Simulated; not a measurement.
**Charge state 0 of Na_Al in AlN (F-43m)**

How does the lattice of AlN (F-43m) respond to Na_Al at charge 0, and which states lie at the filling edge? The model is a cell of 54 host atoms with 1 Al taken out and 1 Na put in.

Method: plane-wave PAW DFT, r2SCAN; relaxation and single points of a defect supercell.

**1. The structure**

The cell holds 54 atoms: 26 Al, 27 N and 1 Na. Its edges and angles: a = 9.269 Å, b = 9.269 Å, c = 9.269 Å, α = 60.0°, β = 60.0°, γ = 60.0°. It derives from AlN (space group F-43m). Nearest the centre at fractional (0.333, 0.667, 0.667): Na35 at 0.00 Å, N34 at 1.89 Å, N30 at 1.89 Å, N18 at 1.89 Å, N36 at 1.89 Å, Al23 at 3.09 Å, Al31 at 3.09 Å, Al5 at 3.09 Å.

As a file:

```xyz
54
Lattice="0.0000 6.5542 6.5542 6.5542 0.0000 6.5542 6.5542 6.5542 0.0000" Properties=species:S:1:pos:R:3 pbc="T T T"
Al    0.0000    0.0000    0.0000
N     1.0924    1.0924    1.0924
Al    2.1847    2.1847    0.0000
N     3.2771    3.2771    1.0924
Al    4.3695    4.3695    0.0000
N     5.4618    5.4618    1.0924
Al    2.1847    0.0000    2.1847
N     3.2771    1.0924    3.2771
Al    4.3695    2.1847    2.1847
N     5.4618    3.2771    3.2771
Al    6.5542    4.3695    2.1847
N     7.6466    5.4618    3.2771
Al    4.3695    0.0000    4.3695
N     5.4618    1.0924    5.4618
Al    6.5542    2.1847    4.3695
N     7.6466    3.2771    5.4618
Al    8.7389    4.3695    4.3695
N     9.8313    5.4618    5.4618
Al    0.0000    2.1847    2.1847
N     1.0924    3.2771    3.2771
Al    2.1847    4.3695    2.1847
N     3.2771    5.4618    3.2771
Al    4.3695    6.5542    2.1847
N     5.4618    7.6466    3.2771
Al    2.1847    2.1847    4.3695
N     3.2771    3.2771    5.4618
Al    4.3695    4.3695    4.3695
N     5.4618    5.4618    5.4618
Al    6.5542    6.5542    4.3695
N     7.6466    7.6466    5.4618
Al    4.3695    2.1847    6.5542
N     5.4618    3.2771    7.6466
Al    6.5542    4.3695    6.5542
N     7.6466    5.4618    7.6466
Na    8.7389    6.5542    6.5542
N     9.8313    7.6466    7.6466
Al    0.0000    4.3695    4.3695
N     1.0924    5.4618    5.4618
Al    2.1847    6.5542    4.3695
N     3.2771    7.6466    5.4618
Al    4.3695    8.7389    4.3695
N     5.4618    9.8313    5.4618
Al    2.1847    4.3695    6.5542
N     3.2771    5.4618    7.6466
Al    4.3695    6.5542    6.5542
N     5.4618    7.6466    7.6466
Al    6.5542    8.7389    6.5542
N     7.6466    9.8313    7.6466
Al    4.3695    4.3695    8.7389
N     5.4618    5.4618    9.8313
Al    6.5542    6.5542    8.7389
N     7.6466    7.6466    9.8313
Al    8.7389    8.7389    8.7389
N     9.8313    9.8313    9.8313
```

Screening for the image-charge correction: ε∞ = 4.64, ε0 = 8.51, computed on the host (DFPT, PBEsol, on the r2SCAN cell), and a cell off the functional's own equilibrium shifts the ionic part.

The cell's shortest repeat is 9.3 Å.

**2. Geometry, r2SCAN**

Each atom starts 0.05 Å or so off its site in a random direction: a symmetric start keeps its symmetry, and would miss off-centre moves and Jahn–Teller distortions. Forces are taken at one point at (¼, ¼, ¼).

A first try with fixed occupations did not converge (60 cycles in all, 57 s). This run has a Fermi–Dirac width of 0.01 eV.

File q0.relax_smeared/input.yaml:

```yaml
crystal:
  lattice:
    - [0.0, 6.55418986, 6.55418986]
    - [6.55418986, 0.0, 6.55418986]
    - [6.55418986, 6.55418986, 0.0]
  atoms:
    - { symbol: Al, position: [0.0, 0.0, 0.0] }
    - { symbol: "N", position: [0.08333333, 0.08333333, 0.08333333] }
    - { symbol: Al, position: [0.0, 0.0, 0.33333333] }
    - { symbol: "N", position: [0.08333333, 0.08333333, 0.41666667] }
    - { symbol: Al, position: [0.0, 0.0, 0.66666667] }
    - { symbol: "N", position: [0.08333333, 0.08333333, 0.75] }
    - { symbol: Al, position: [0.0, 0.33333333, 0.0] }
    - { symbol: "N", position: [0.08333333, 0.41666667, 0.08333333] }
    - { symbol: Al, position: [0.0, 0.33333333, 0.33333333] }
    - { symbol: "N", position: [0.08333333, 0.41666667, 0.41666667] }
    - { symbol: Al, position: [0.0, 0.33333333, 0.66666667] }
    - { symbol: "N", position: [0.08333333, 0.41666667, 0.75] }
    - { symbol: Al, position: [0.0, 0.66666667, 0.0] }
    - { symbol: "N", position: [0.08333333, 0.75, 0.08333333] }
    - { symbol: Al, position: [0.0, 0.66666667, 0.33333333] }
    - { symbol: "N", position: [0.08333333, 0.75, 0.41666667] }
    - { symbol: Al, position: [0.0, 0.66666667, 0.66666667] }
    - { symbol: "N", position: [0.08333333, 0.75, 0.75] }
    - { symbol: Al, position: [0.33333333, 0.0, 0.0] }
    - { symbol: "N", position: [0.41666667, 0.08333333, 0.08333333] }
    - { symbol: Al, position: [0.33333333, 0.0, 0.33333333] }
    - { symbol: "N", position: [0.41666667, 0.08333333, 0.41666667] }
    - { symbol: Al, position: [0.33333333, 0.0, 0.66666667] }
    - { symbol: "N", position: [0.41666667, 0.08333333, 0.75] }
    - { symbol: Al, position: [0.33333333, 0.33333333, 0.0] }
    - { symbol: "N", position: [0.41666667, 0.41666667, 0.08333333] }
    - { symbol: Al, position: [0.33333333, 0.33333333, 0.33333333] }
    - { symbol: "N", position: [0.41666667, 0.41666667, 0.41666667] }
    - { symbol: Al, position: [0.33333333, 0.33333333, 0.66666667] }
    - { symbol: "N", position: [0.41666667, 0.41666667, 0.75] }
    - { symbol: Al, position: [0.33333333, 0.66666667, 0.0] }
    - { symbol: "N", position: [0.41666667, 0.75, 0.08333333] }
    - { symbol: Al, position: [0.33333333, 0.66666667, 0.33333333] }
    - { symbol: "N", position: [0.41666667, 0.75, 0.41666667] }
    - { symbol: Na, position: [0.33333333, 0.66666667, 0.66666667] }
    - { symbol: "N", position: [0.41666667, 0.75, 0.75] }
    - { symbol: Al, position: [0.66666667, 0.0, 0.0] }
    - { symbol: "N", position: [0.75, 0.08333333, 0.08333333] }
    - { symbol: Al, position: [0.66666667, 0.0, 0.33333333] }
    - { symbol: "N", position: [0.75, 0.08333333, 0.41666667] }
    - { symbol: Al, position: [0.66666667, 0.0, 0.66666667] }
    - { symbol: "N", position: [0.75, 0.08333333, 0.75] }
    - { symbol: Al, position: [0.66666667, 0.33333333, 0.0] }
    - { symbol: "N", position: [0.75, 0.41666667, 0.08333333] }
    - { symbol: Al, position: [0.66666667, 0.33333333, 0.33333333] }
    - { symbol: "N", position: [0.75, 0.41666667, 0.41666667] }
    - { symbol: Al, position: [0.66666667, 0.33333333, 0.66666667] }
    - { symbol: "N", position: [0.75, 0.41666667, 0.75] }
    - { symbol: Al, position: [0.66666667, 0.66666667, 0.0] }
    - { symbol: "N", position: [0.75, 0.75, 0.08333333] }
    - { symbol: Al, position: [0.66666667, 0.66666667, 0.33333333] }
    - { symbol: "N", position: [0.75, 0.75, 0.41666667] }
    - { symbol: Al, position: [0.66666667, 0.66666667, 0.66666667] }
    - { symbol: "N", position: [0.75, 0.75, 0.75] }
  host:
    repeats: [3, 3, 3]
    atoms:
      - { symbol: Al, position: [0.0, 0.0, 0.0] }
      - { symbol: "N", position: [0.25, 0.25, 0.25] }
basis:
  ecutwfc: 500
  xc_grid: 2
hamiltonian:
  xc: r2scan
  pseudopotentials: { kind: paw, paw: { folder: soft_1 } }
kpoints:
  mp_grid: { grid: [1, 1, 1], shift: [0.25, 0.25, 0.25] }
scf:
  occupations: { method: fermi_dirac, width: 0.01 }
  max_iter: 60
output:
  forces: true
  charged_corrections:
    epsilon: 4.64
    static_epsilon: 8.51
    defect_position: [0.333333, 0.666667, 0.666667]
relax:
  f_tol: 0.02
  max_steps: 80
  random_displacement: { amplitude: 0.05, seed: 437 }
checkpoint:
  write: "../q0.relax_smeared.run"
  compress: false
  write_wavefunctions: true
  write_every: 100000
```

Started as:

```sh
dft run input.yaml --threads 4 --pin off --max-ram 7536MiB --backend cpu --events-out ev --progress --plain --runs-dir out
```

Numbers of over 12 decimals in the logs are rounded to 6 here.

Output:

```text
[... repeated set-up lines and file paths are left out, and long positions are rounded to six places ...]
Engine: dft, aarch64-unknown-linux-gnu
Pseudopotentials: kind: paw
Pseudopotential: Al, paw, valence charge 3, recommended cutoff 500 eV (meta_gga), soft_1/Al.paw
Pseudopotential: N, paw, valence charge 5, recommended cutoff 500 eV (meta_gga), soft_1/N.paw
Pseudopotential: Na, paw, valence charge 9, recommended cutoff 500 eV (meta_gga), soft_1/Na.paw
Functional definition: r2SCAN
  parameter k0 = 0.174
  parameter k1 = 0.065
  parameter a1 = 4.9479
  exchange = r2scan_x(k0 = k0, k1 = k1, a1 = a1)
  correlation = r2scan_c
Crystal: 54 atoms, lattice volume = 563.102 Å³
Basis set: ecut = 500 eV, 14331 PW (Γ), exchange–correlation on 144×144×144 points (8 copies of the dense FFT grid, shifted against one another)
Bands: 165, of which v1, the nominal top of the filled ones, is band 111 counted from 1 (110 counted from 0)
Symmetry: 1 space group operations
k-points: 1
Non-local potential: Al, projectors of the file, l = 0: 2, l = 1: 2, l = 2: 1
Non-local potential: N, projectors of the file, l = 0: 2, l = 1: 2, l = 2: 1
Non-local potential: Na, projectors of the file, l = 0: 3, l = 1: 2, l = 2: 1
PAW form: soft (Blöchl's): semilocal exchange-correlation on the pseudo side does not see the compensation charge
PAW frozen core: Al, regenerated for the run's functional (the file was generated under x = pbe(κ = 0.804, μ = 0.219515), c = pbe(β = 0.066725))
PAW frozen core: N, regenerated for the run's functional (the file was generated under x = pbe(κ = 0.804, μ = 0.219515), c = pbe(β = 0.066725))
PAW frozen core: Na, regenerated for the run's functional (the file was generated under x = pbe(κ = 0.804, μ = 0.219515), c = pbe(β = 0.066725))
PAW one-centre angular grid: Al, 302 points (default); XC on 160 Gauss nodes
PAW one-centre angular grid: N, 302 points (default); XC on 160 Gauss nodes
PAW one-centre angular grid: Na, 302 points (default); XC on 317 of its mesh's 2451 points in the sphere
Initial density: superposition of atomic densities (chi_scale 0.1, normalization cell, long waves kept (reshape's long-wave potential 0.17 eV rms))
Initial wavefunctions: pseudopotential atomic-orbital guess
Functional: x = r2scan, c = r2scan; τ floored in thin density (d = 2e-4 eV/Å³)
SCF iter   1: F=—  HF=-26031.925708 eV  |F-HF|=—  |Δ(HF+E_count)|=         —  Δρ=1.36e-1  dr2=1.40e2  dr2_τ=1.44e1  ethr=3.10e-3  ⟨swp⟩=6.0  Hψ=707  notcnv=0  defer=25
preconditioner: auto → Resta (q_TF=auto, 2.336 Å⁻¹)  ε∞=3.3  [insulator: Δε(μ)=0.109 eV  Ē_g=15.014 eV  σ=0.010 eV  W_gap=0.99  n_scr=112 (ndim 8)  ℏωp=22.9 eV  f_vac=0.000  D(μ)=1.69/eV (n_scr^D=0)  ε∞_Penn≈3.3]
SCF iter   2: F=—  HF=-26001.049386 eV  |F-HF|=—  |Δ(HF+E_count)|=    3.09e1  Δρ=5.91e-2  dr2=1.89e1  dr2_τ=3.55e0  ethr=3.10e-3  ⟨swp⟩=3.0  Hψ=316  notcnv=0  defer=49
SCF iter   3: F=—  HF=-26003.502377 eV  |F-HF|=—  |Δ(HF+E_count)|=    2.45e0  Δρ=4.95e-2  dr2=1.71e1  dr2_τ=1.30e0  ethr=3.10e-3  ⟨swp⟩=2.0  Hψ=305  notcnv=0  defer=49
SCF iter   4: F=—  HF=-26002.854909 eV  |F-HF|=—  |Δ(HF+E_count)|=   6.47e-1  Δρ=3.52e-2  dr2=8.96e0  dr2_τ=7.68e-1  ethr=3.10e-3  ⟨swp⟩=2.0  Hψ=301  notcnv=0  defer=49
SCF iter   5: F=—  HF=-26002.894015 eV  |F-HF|=—  |Δ(HF+E_count)|=   3.91e-2  Δρ=3.52e-2  dr2=1.09e1  dr2_τ=5.25e-1  ethr=3.10e-3  ⟨swp⟩=2.0  Hψ=164  notcnv=0  defer=49
SCF iter   6: F=—  HF=-26002.001443 eV  |F-HF|=—  |Δ(HF+E_count)|=   8.93e-1  Δρ=2.80e-2  dr2=7.56e0  dr2_τ=2.52e-1  ethr=3.10e-3  ⟨swp⟩=1.0  Hψ=190  notcnv=0  defer=49
SCF iter   7: F=—  HF=-26002.651119 eV  |F-HF|=—  |Δ(HF+E_count)|=   6.50e-1  Δρ=2.76e-2  dr2=6.50e0  dr2_τ=4.54e-1  ethr=3.10e-3  ⟨swp⟩=2.0  Hψ=126  notcnv=0  defer=49
SCF iter   8: F=—  HF=-26002.132582 eV  |F-HF|=—  |Δ(HF+E_count)|=   5.19e-1  Δρ=2.11e-2  dr2=4.01e0  dr2_τ=6.21e-2  ethr=2.93e-3  ⟨swp⟩=2.0  Hψ=191  notcnv=0  defer=49
SCF iter   9: F=—  HF=-26002.068301 eV  |F-HF|=—  |Δ(HF+E_count)|=   6.43e-2  Δρ=2.16e-2  dr2=4.11e0  dr2_τ=1.51e-1  ethr=1.80e-3  ⟨swp⟩=2.0  Hψ=118  notcnv=0  defer=49
SCF iter  10: F=—  HF=-26001.992878 eV  |F-HF|=—  |Δ(HF+E_count)|=   7.54e-2  Δρ=2.03e-2  dr2=3.57e0  dr2_τ=6.83e-2  ethr=1.80e-3  ⟨swp⟩=1.0  Hψ=190  notcnv=0  defer=49
SCF iter  11: F=—  HF=-26002.003415 eV  |F-HF|=—  |Δ(HF+E_count)|=   1.05e-2  Δρ=2.11e-2  dr2=4.05e0  dr2_τ=1.36e-1  ethr=1.61e-3  ⟨swp⟩=1.0  Hψ=116  notcnv=0  defer=49
SCF iter  12: F=—  HF=-26001.885374 eV  |F-HF|=—  |Δ(HF+E_count)|=   1.18e-1  Δρ=1.08e-2  dr2=1.05e0  dr2_τ=1.34e-2  ethr=1.61e-3  ⟨swp⟩=1.0  Hψ=116  notcnv=0  defer=49
SCF iter  13: F=—  HF=-26001.938022 eV  |F-HF|=—  |Δ(HF+E_count)|=   5.26e-2  Δρ=2.94e-2  dr2=8.17e0  dr2_τ=2.62e-1  ethr=4.75e-4  ⟨swp⟩=1.0  Hψ=116  notcnv=0  defer=49  recentre
SCF iter  14: F=—  HF=-26001.868512 eV  |F-HF|=—  |Δ(HF+E_count)|=   6.95e-2  Δρ=5.53e-3  dr2=2.79e-1  dr2_τ=1.18e-2  ethr=4.75e-4  ⟨swp⟩=1.0  Hψ=190  notcnv=0  defer=49
SCF iter  15: F=—  HF=-26001.874437 eV  |F-HF|=—  |Δ(HF+E_count)|=   5.93e-3  Δρ=9.79e-3  dr2=8.58e-1  dr2_τ=2.56e-2  ethr=1.26e-4  ⟨swp⟩=1.0  Hψ=116  notcnv=0  defer=49  recentre
SCF iter  16: F=—  HF=-26001.861527 eV  |F-HF|=—  |Δ(HF+E_count)|=   1.29e-2  Δρ=4.00e-3  dr2=1.44e-1  dr2_τ=3.49e-3  ethr=1.26e-4  ⟨swp⟩=1.0  Hψ=116  notcnv=0  defer=49
[...]
relax step   4: F+E_penalty+E_count = -26005.83453527 eV  Δ(F+E_penalty+E_count) = -1.035e-1 eV  max|allowed force component| = 2.035e-1 eV/Å  Δτ_max = 0.1099 Å  (20 SCF iters, dr2 threshold 5.52e-5 eV, accepted)
relax step   5: F+E_penalty+E_count = -26005.82368884 eV  Δ(F+E_penalty+E_count) = +1.085e-2 eV  max|allowed force component| = 3.431e-1 eV/Å  Δτ_max = 0.0270 Å  (20 SCF iters, dr2 threshold 3.51e-6 eV, rejected (line search))
relax step   6: F+E_penalty+E_count = -26005.84456606 eV  Δ(F+E_penalty+E_count) = -1.003e-2 eV  max|allowed force component| = 2.231e-2 eV/Å  Δτ_max = 0.0133 Å  (20 SCF iters, accepted)
relax step   7: F+E_penalty+E_count = -26005.84484537 eV  Δ(F+E_penalty+E_count) = -2.793e-4 eV  max|allowed force component| = 6.285e-3 eV/Å  Δτ_max = 0.0034 Å  (16 SCF iters, accepted)
relax step   8: F+E_penalty+E_count = -26005.84487236 eV  Δ(F+E_penalty+E_count) = -2.699e-5 eV  max|allowed force component| = 3.542e-3 eV/Å  Δτ_max = 0.0018 Å  (11 SCF iters, accepted)
relax step   9: F+E_penalty+E_count = -26005.84487730 eV  Δ(F+E_penalty+E_count) = -4.938e-6 eV  max|allowed force component| = 1.645e-3 eV/Å  Δτ_max = 0.0007 Å  (11 SCF iters, accepted)
relax step  10: F+E_penalty+E_count = -26005.84487992 eV  Δ(F+E_penalty+E_count) = -2.626e-6 eV  max|allowed force component| = 1.864e-3 eV/Å  Δτ_max = 0.0005 Å  (11 SCF iters, accepted)
relax step  11: F+E_penalty+E_count = -26005.84488680 eV  Δ(F+E_penalty+E_count) = -6.882e-6 eV  max|allowed force component| = 4.135e-3 eV/Å  Δτ_max = 0.0017 Å  (15 SCF iters, accepted)
[...]
relax step  12: F+E_penalty+E_count = -26005.84489779 eV  Δ(F+E_penalty+E_count) = -1.098e-5 eV  max|allowed force component| = 7.832e-3 eV/Å  Δτ_max = 0.0043 Å  (15 SCF iters, accepted)
NSCF: frozen V_eff on 1 k-points
the band table was solved once a step of the walk had ended and its energy, with any forces and stress, was formed, with the checks that follow a solve (849 applications of the Hamiltonian). They found nothing against the state; [...]
iter 1 solved again at ethr=1.71e-11 eV; its pass at ethr=3.10e-3 eV (dr2=3.79e-8 eV) is discarded
SCF iter   1: F=—  HF=-26005.844898 eV  |F-HF|=—  |Δ(HF+E_count)|=         —  Δρ=1.99e-6  dr2=3.86e-8  dr2_τ=4.17e-10  ethr=1.71e-11  ⟨swp⟩=1.0  Hψ=459  notcnv=0
SCF iter   2: F=—  HF=-26005.844898 eV  |F-HF|=—  |Δ(HF+E_count)|=   5.93e-8  Δρ=2.66e-5  dr2=6.82e-6  dr2_τ=2.48e-7  ethr=1.71e-11  ⟨swp⟩=3.0  Hψ=365  notcnv=0  recentre
SCF iter   3: F=-26005.844898 eV  HF=-26005.844898 eV  |F-HF|=1.18e-9  |Δ(HF+E_count)|=   5.95e-8  Δρ=5.29e-7  dr2=2.06e-9  dr2_τ=7.75e-11  ethr=1.71e-11  ⟨swp⟩=1.0  Hψ=369  notcnv=0
SCF 13 converged in 3 iterations: F = -26005.844898 eV  dr2 = 2.06e-9
NSCF: frozen V_eff on 1 k-points
the band table was solved once a step of the walk had ended and its energy, with any forces and stress, was formed, with the checks that follow a solve (635 applications of the Hamiltonian). They found nothing against the state; [...]
SCF converged after 3 iterations
Free energy (F): -26005.844898 eV
Harris-Foulkes:  -26005.844898 eV  (|F-HF|=1.18e-9)
Internal energy: -26005.814162 eV  (E = F + TS)
E sigma→0 (E₀):  -26005.829530 eV
Entropy (-TS):   -0.030736 eV (-0.569 meV/atom)
Fermi energy:    7.270592 eV
--- Per-component energies (eV) ---
  E_band       = 118.428177
  E_kinetic    = 4359.386642
  E_local      = -7148.296113  (includes V_loc(G=0)·N_el)
  E_nonlocal   = 1452.648059
  E_hartree    = 2628.865960
  E_xc         = -2598.261047
  E_vxc        = -3201.243377  (∫ρ·V_xc dr)
  E_paw        = -16159.296342  (= ΣΔE_a)
  E_vpaw       = -774.678316  (= ΣTr[D̂ρ^β])
  E_aug_tail   = -0.000283  (compensation charges beyond the density's cutoff)
  E_vtau       = 172.879680  (kinetic-family band-sum trace: ∫τ·v_τ [+ j·A + Jᵃ·Aᵃ] dr)
  E_ewald      = -8538.473711
  E_core_change = -2.387327  (= ΣΔE_core)
  E_smearing   = -0.030736  (= −TS)
  E_closure    = 0.000000  (closes the sum)
  Σ components = -26005.844898   (vs F -26005.844898, Δ=0.00e0)
--- Forces (eV/Å), atoms counted from 1 ---
  atom   1  Al    -0.00097022     0.00004594     0.00115609
  atom   2  N      0.00043684    -0.00012885    -0.00027373
  [... 2 atoms left out ...]
  atom   5  Al    -0.00115050     0.00137056    -0.00108237
  [... 7 atoms left out ...]
  atom  13  Al    -0.00134364    -0.00184062     0.00150012
  [... 4 atoms left out ...]
  atom  18  N     -0.00070717    -0.00102186     0.00037038
  [... 4 atoms left out ...]
  atom  23  Al    -0.00064406     0.00752397    -0.00036347
  [... 6 atoms left out ...]
  atom  30  N      0.00365554     0.00082867     0.00219897
  atom  31  Al    -0.00133115    -0.00199400     0.00519217
  [... 2 atoms left out ...]
  atom  34  N      0.00173049    -0.00202518     0.00156347
  atom  35  Na    -0.00076139     0.00018434    -0.00036982
  atom  36  N     -0.00297572     0.00009792    -0.00119798
  [... 16 atoms left out ...]
  atom  53  Al     0.00315155    -0.00269085    -0.00164190
  [... 1 atom left out ...]
  max |Σ_I F_I| component: 1.72e-2 eV/Å
--- Band table (eV) ---
  k-point 0: bands = ["-44.4065", "-14.9247", "-14.9229", "-14.8991", [... 157 left out ...] "18.0859", "18.1765", "18.5534", "18.7343"]
--- Relaxed structure (12 steps of the walk, 11 accepted, 0 SCFs on fresh bases) ---
  F+E_penalty+E_count = -26005.84489779 eV   max|allowed force component| = 7.832e-3 eV/Å
  atoms:
    - { symbol: Al, position: [-0.000616, 0.001006, 9.221292418313618e-5] }
    - { symbol: N, position: [0.083173, 0.084502, 0.083792] }
    [... 2 atoms left out ...]
    - { symbol: Al, position: [-0.001029, 0.004053, 0.666179] }
    [... 7 atoms left out ...]
    - { symbol: Al, position: [-0.001145, 0.666824, 0.003709] }
    [... 4 atoms left out ...]
    - { symbol: N, position: [0.048377, 0.763150, 0.762734] }
    [... 4 atoms left out ...]
    - { symbol: Al, position: [0.331982, 0.001918, 0.666783] }
    [... 6 atoms left out ...]
    - { symbol: N, position: [0.429276, 0.376604, 0.762808] }
    - { symbol: Al, position: [0.332401, 0.668471, 0.000682] }
    [... 2 atoms left out ...]
    - { symbol: N, position: [0.429227, 0.763168, 0.378452] }
    - { symbol: Na, position: [0.335103, 0.663632, 0.665203] }
    - { symbol: N, position: [0.425338, 0.763259, 0.761303] }
    [... 16 atoms left out ...]
    - { symbol: Al, position: [0.665864, 0.669134, 0.667886] }
    [... 1 atom left out ...]
```

Wall time 4.4 min (4 threads of Arm Neoverse N1, shared host); peak memory 1.2 GiB; 17 min of CPU time.

The steps of the relaxation:

```tsv
step	energy less that of the first step (eV)	largest force component (eV/Å)
1	0.0000	3.8883
2	-2.7865	2.0775
3	-3.8732	0.6987
4	-3.9767	0.2035
5	-3.9659	0.3431
6	-3.9868	0.0223
7	-3.9870	0.0063
8	-3.9871	0.0035
9	-3.9871	0.0016
10	-3.9871	0.0019
11	-3.9871	0.0041
12	-3.9871	0.0078
```

Relaxation step 5 was tried and not accepted.

The atoms that moved most (Å, from the sites as typed, ahead of the random displacement, the mean shift of all atoms taken out):

```tsv
atom	dx	dy	dz	length
N30	-0.185	0.168	-0.182	0.309
N34	-0.170	-0.166	0.166	0.290
N18	0.163	-0.144	-0.145	0.262
N36	0.155	0.133	0.141	0.248
Al29	-0.031	-0.014	-0.031	0.046
Na35	-0.036	0.004	-0.011	0.038
Al33	-0.026	-0.025	-0.008	0.037
Al47	-0.022	0.021	0.010	0.032
```

The largest force component ends at 0.0078 eV/Å, within the tolerance of 0.02 eV/Å. The energy fell by 3.99 eV, counted from the randomly displaced start.

Neighbours of Na35 at the end:

```tsv
atom	distance (Å)
N36	2.165
N34	2.170
N18	2.171
N30	2.172
Al47	3.092
Al51	3.099
Al29	3.101
Al33	3.103
Al53	3.104
Al25	3.107
Al17	3.109
Al31	3.120
Al21	3.123
Al13	3.127
Al23	3.129
Al5	3.136
```

(Part 1 of 2 ends here.)

[Logs are printed without paths, hosts, clocks, repeated set-up lines and the standing remarks that a program may print on its own settings, such as how far it seeks lower states.]

[Hosts, paths, dates, database ids (printed as entryN), source tags and the programs' standing remarks are cut or masked in the printed files.]

[A defect's name tells the site on which it was built; relaxed atoms can leave that site.]

[For some hosts the program warned that the k-mesh of the response run may be too coarse for force constants and the static dielectric constant; such warnings are not shown here.]
